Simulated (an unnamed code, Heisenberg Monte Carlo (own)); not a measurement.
# From J_ij to an ordering temperature, by hand: GdCuSi

Given the computed couplings of GdCuSi, work out by hand what they imply, and check the program's own numbers.

Method: PBEsol with U = 6 eV on Gd f; plane-wave spin-polarised DFT, collinear, default PAW files, exchange couplings from one run's states, in the unnamed code.

In doubt: couplings from runs with rigid moments are approximate, which bears on exchange couplings and what follows from them.

### 1. Starting point

Symmetry: P-6m2, No. 187, hexagonal system. The conventional cell has a = 4.085 Å, b = 4.085 Å, c = 4.033 Å, α = 90.00°, β = 90.00°, γ = 120.00°. Nearest to Gd lie 6 Si at 3.10 Å and 6 Cu at 3.10 Å. Nearest to Si lie 3 Cu at 2.36 Å and 6 Gd at 3.10 Å. Cu has 3 Si at 2.36 Å and 6 Gd at 3.10 Å nearest. Farther neighbours are not listed.

### 2. The couplings

Input file input.yaml:

```yaml
crystal:
  lattice:
    - [4.0846135768, 0.0, 0.0]
    - [-2.0423067884, 3.5373791222, 0.0]
    - [0.0, 0.0, 4.033322]
  atoms:
    - { symbol: Gd, position: [0.66666667, 0.33333333, 0.0], spin: 7.1 }
    - { symbol: Si, position: [0.33333333, 0.66666667, 0.5] }
    - { symbol: Cu, position: [0.0, 0.0, 0.5] }
magnetization:
  spin_polarized: true
kpoints:
  mp_grid: { grid: [12, 12, 10] }
  band_path:
    path:
      - [0.0, 0.0, 0.0]
      - [0.5, 0.0, 0.0]
      - [0.3333333333, 0.3333333333, 0.0]
      - [0.0, 0.0, 0.0]
      - [0.0, 0.0, 0.5]
      - [0.5, 0.0, 0.5]
      - [0.3333333333, 0.3333333333, 0.5]
    npoints: 11
hamiltonian:
  xc: pbesol
  hubbard:
    sites: [{ species: Gd, l: f, u_eff: 6.0 }]
    projectors: ortho-atomic
scf:
  occupations: { method: fermi_dirac, width: 0.1 }
  lower_state_search: "off"
output:
  write_bands: true
  eigenstates:
    nscf_kmesh: { grid: [12, 12, 10] }
    top_band: c63
    exchange_couplings: { magnetic: [{ species: Gd }] }
checkpoint:
  read: ground.run
```

The run is started by

```bash
> dft run input.yaml --threads 4 --pin off --max-ram 8192MiB --backend cpu --events-out ev --progress --plain --runs-dir out
```

Numbers of over 12 decimals in the logs are rounded to 6 here.

Output:

```text
[...]
k-point 1 ↑: bands = [... 17 lower, 8.5046, 8.7855, 9.2936, 9.2936, 11.6500, 12.2063, 12.2063, 13.2070, ... 4 higher]
  k-point 2 ↑: bands = [... 17 lower, 8.4736, 8.7400, 9.2612, 9.2612, 10.7140, 12.4735, 12.4735, 13.8615, ... 4 higher]
  k-point 113 ↓: bands = [... 17 lower, 12.7416, 15.6193, 15.7055, 15.7730, 15.7948, 15.8170, 15.8226, 15.8423, ... 4 higher]
Occupation matrices written to <dir>
[key lines of the parts left out:]
SCF converged after 2 iterations
Magnetization: 7.4324 μB (24.2162 up, 16.7838 down)
Free energy (F): -16440.049696 eV
Fermi energy:    12.412478 eV
```

Elapsed: 5.2 min, on 4 threads of Arm Neoverse V2, shared host; peak memory 2.9 GiB; 21 min of CPU time.

This run about the ferromagnetic state, at constrained moments, gave the couplings below. The convention is E = −Σ J_ij e_i·e_j over ordered pairs of unit vectors, so every pair counts twice and J > 0 favours parallel moments. The Gd atoms that carry the moments see the same couplings, so one of them stands for all; s is +1 for neighbours whose moment is parallel in this state and −1 for opposed ones.

```csv
distance (Å),neighbours z,s,J (meV)
4.03,2,+1,1.09
4.08,6,+1,0.776
5.74,12,+1,0.292
7.07,6,+1,-0.0686
8.07,2,+1,-0.151
8.14,12,+1,0.257
8.17,6,+1,0.0369
9.04,12,+1,-0.0452
9.11,12,+1,0.0626
10.73,12,+1,0.0145
10.81,12,+1,0.0513
```

Shells beyond 10.81 Å are left out: from this cut on the running sum stays, over the next shells, within 2.5 % of the sum out to 11.5 Å, so closeness to the program's value is partly built in; the exercise shows the formula.

### 3. Mean-field temperature

In mean field each spin sees h = 2 J₀ m along its own direction, with J₀ = Σ z s J (the 2 comes from counting each pair twice). For classical unit spins m = coth x − 1/x with x = h/k_BT, which is x/3 for small x, so order sets in at k_BT = 2 J₀/3.

| distance (Å) | z × s × J | term (meV) | running J₀ (meV) | 2 J₀/3k_B (K) |
| --- | --- | --- | --- | --- |
| 4.03 | 2 × (+1) × (1.09) | 2.18 | 2.18 | 16.9 |
| 4.08 | 6 × (+1) × (0.776) | 4.66 | 6.84 | 52.9 |
| 5.74 | 12 × (+1) × (0.292) | 3.50 | 10.3 | 80.0 |
| 7.07 | 6 × (+1) × (-0.0686) | -0.412 | 9.93 | 76.8 |
| 8.07 | 2 × (+1) × (-0.151) | -0.302 | 9.63 | 74.5 |
| 8.14 | 12 × (+1) × (0.257) | 3.08 | 12.7 | 98.3 |
| 8.17 | 6 × (+1) × (0.0369) | 0.221 | 12.9 | 100 |
| 9.04 | 12 × (+1) × (-0.0452) | -0.542 | 12.4 | 95.9 |
| 9.11 | 12 × (+1) × (0.0626) | 0.751 | 13.1 | 102 |
| 10.73 | 12 × (+1) × (0.0145) | 0.174 | 13.3 | 103 |
| 10.81 | 12 × (+1) × (0.0513) | 0.616 | 13.9 | 108 |

With k_B = 0.08617 meV/K: T = 2 × 13.93 / (3 × 0.08617) = 108 K. The program, summing all shells, gives 111 K.

### 4. A magnon energy

A small precession e_i ∝ exp(iq·R_i) about the ferromagnet obeys ħω(q) = (2g/μ)[J(0) − J(q)], without damping, with g = 2, μ = 7.431 the moment in Bohr magnetons that a rotation carries, and J(q) = Σ J cos(q·R). At the point H, q = (0.333, 0.333, 0.500) in fractions of the reciprocal vectors:

| distance (Å) | z | Σ cos(q·R) | (z − Σ cos) × J (meV) |
| --- | --- | --- | --- |
| 4.03 | 2 | -2.00 | 4.36 |
| 4.08 | 6 | -3.00 | 6.98 |
| 5.74 | 12 | 6.00 | 1.75 |
| 7.07 | 6 | 6.00 | -5.4e-8 |
| 8.07 | 2 | 2.00 | 0 |
| 8.14 | 12 | -12.00 | 6.17 |
| 8.17 | 6 | -3.00 | 0.332 |
| 9.04 | 12 | -6.00 | -0.814 |
| 9.11 | 12 | 6.00 | 0.376 |
| 10.73 | 12 | 12.00 | 2.3e-8 |
| 10.81 | 12 | -6.00 | 0.923 |

The sum is 20.1 meV, so ħω = 4 × 20.08 / 7.431 = 10.8 meV. The program's branch has 10.9 meV there.

### 5. Energies of other orders

The energy of a collinear order is −Σ z s J a spin, with the signs s of that order. Summed by program over every pair out to 11.5 Å, against the free energies of self-consistent runs at a smearing of 0.1 eV (meV a magnetic atom, above «ferro +»; q in fractions of the reciprocal vectors of the smallest cell):

| typed order | from the couplings | self-consistent | largest moment (μB) |
| --- | --- | --- | --- |
| antiferro q=(0,1/2,0) +− | 14.8 | 16.5 | 7.11 |
| antiferro q=(0,1/2,1/2) +− | 16.2 | 18.5 | 7.10 |
| antiferro q=(0,0,1/2) +− | 19.0 | 20.9 | 7.10 |

### 6. What came out

```json
{
 "J₀ from the table": "13.9 meV",
 "mean-field temperature by hand": "108 K",
 "mean-field temperature of the program": "111 K",
 "magnon at H, by hand and by the program": "10.8 and 10.9 meV"
}
```

**Reading.** The table gives J₀ = 13.9 meV and a mean-field temperature of 108 K, 2.5 % from the program's value. Summed by distance, the neighbours at 4.08 Å support the order most, with 4.66 meV. The negative terms, 3 of 11, work against the order and lower J₀ by 1.26 meV together. The couplings miss the energies of the other orders by up to 12 %; leaving out the last 1 Å of pairs moves the sums by up to 1.05 meV. Fluctuations lower the estimate: 97.6 K by Tyablikov, 88.2 K by Monte Carlo (own code), smoothed heat-capacity peak and 98.3 K by its susceptibility peak, against 111 K in mean field.

Caveats: In sibling runs with other settings (the kind of rotation, doping and strain; 1 of 9 at rigid moments) the mean-field temperature, where this order stays the lowest by its couplings, runs from 83.4 to 143 K. This exercise is set only for crystals whose listed pairs give the program's mean-field value within 4 %, so that agreement is no test of the method. Temperatures are for classical spins of fixed length. Couplings of f moments are uncertain: rigid ones can be several times the constrained ones, and both can miss. The cell is a computed entry of a database, at its computed volume; whether it is the phase that this substance takes at low temperature was not checked, so the results belong to this structure alone. The program's own search for lower states was off in the run that this rests on. The 4f shell is half filled, so it carries no orbital moment to first order.

[Logs and program files are shortened in this print: banners, set-up blocks, solver, clock and traceback lines can be left out without a mark of their own.]

[Logs are printed without paths, hosts, clocks, repeated set-up lines and the standing remarks that a program may print on its own settings, such as how far it seeks lower states.]

[Hosts, paths, dates, database ids (printed as entryN), source tags and the programs' standing remarks are cut or masked in the printed files.]

[Where a cell is said to come from a database of computed structures, the database is the Materials Project.]
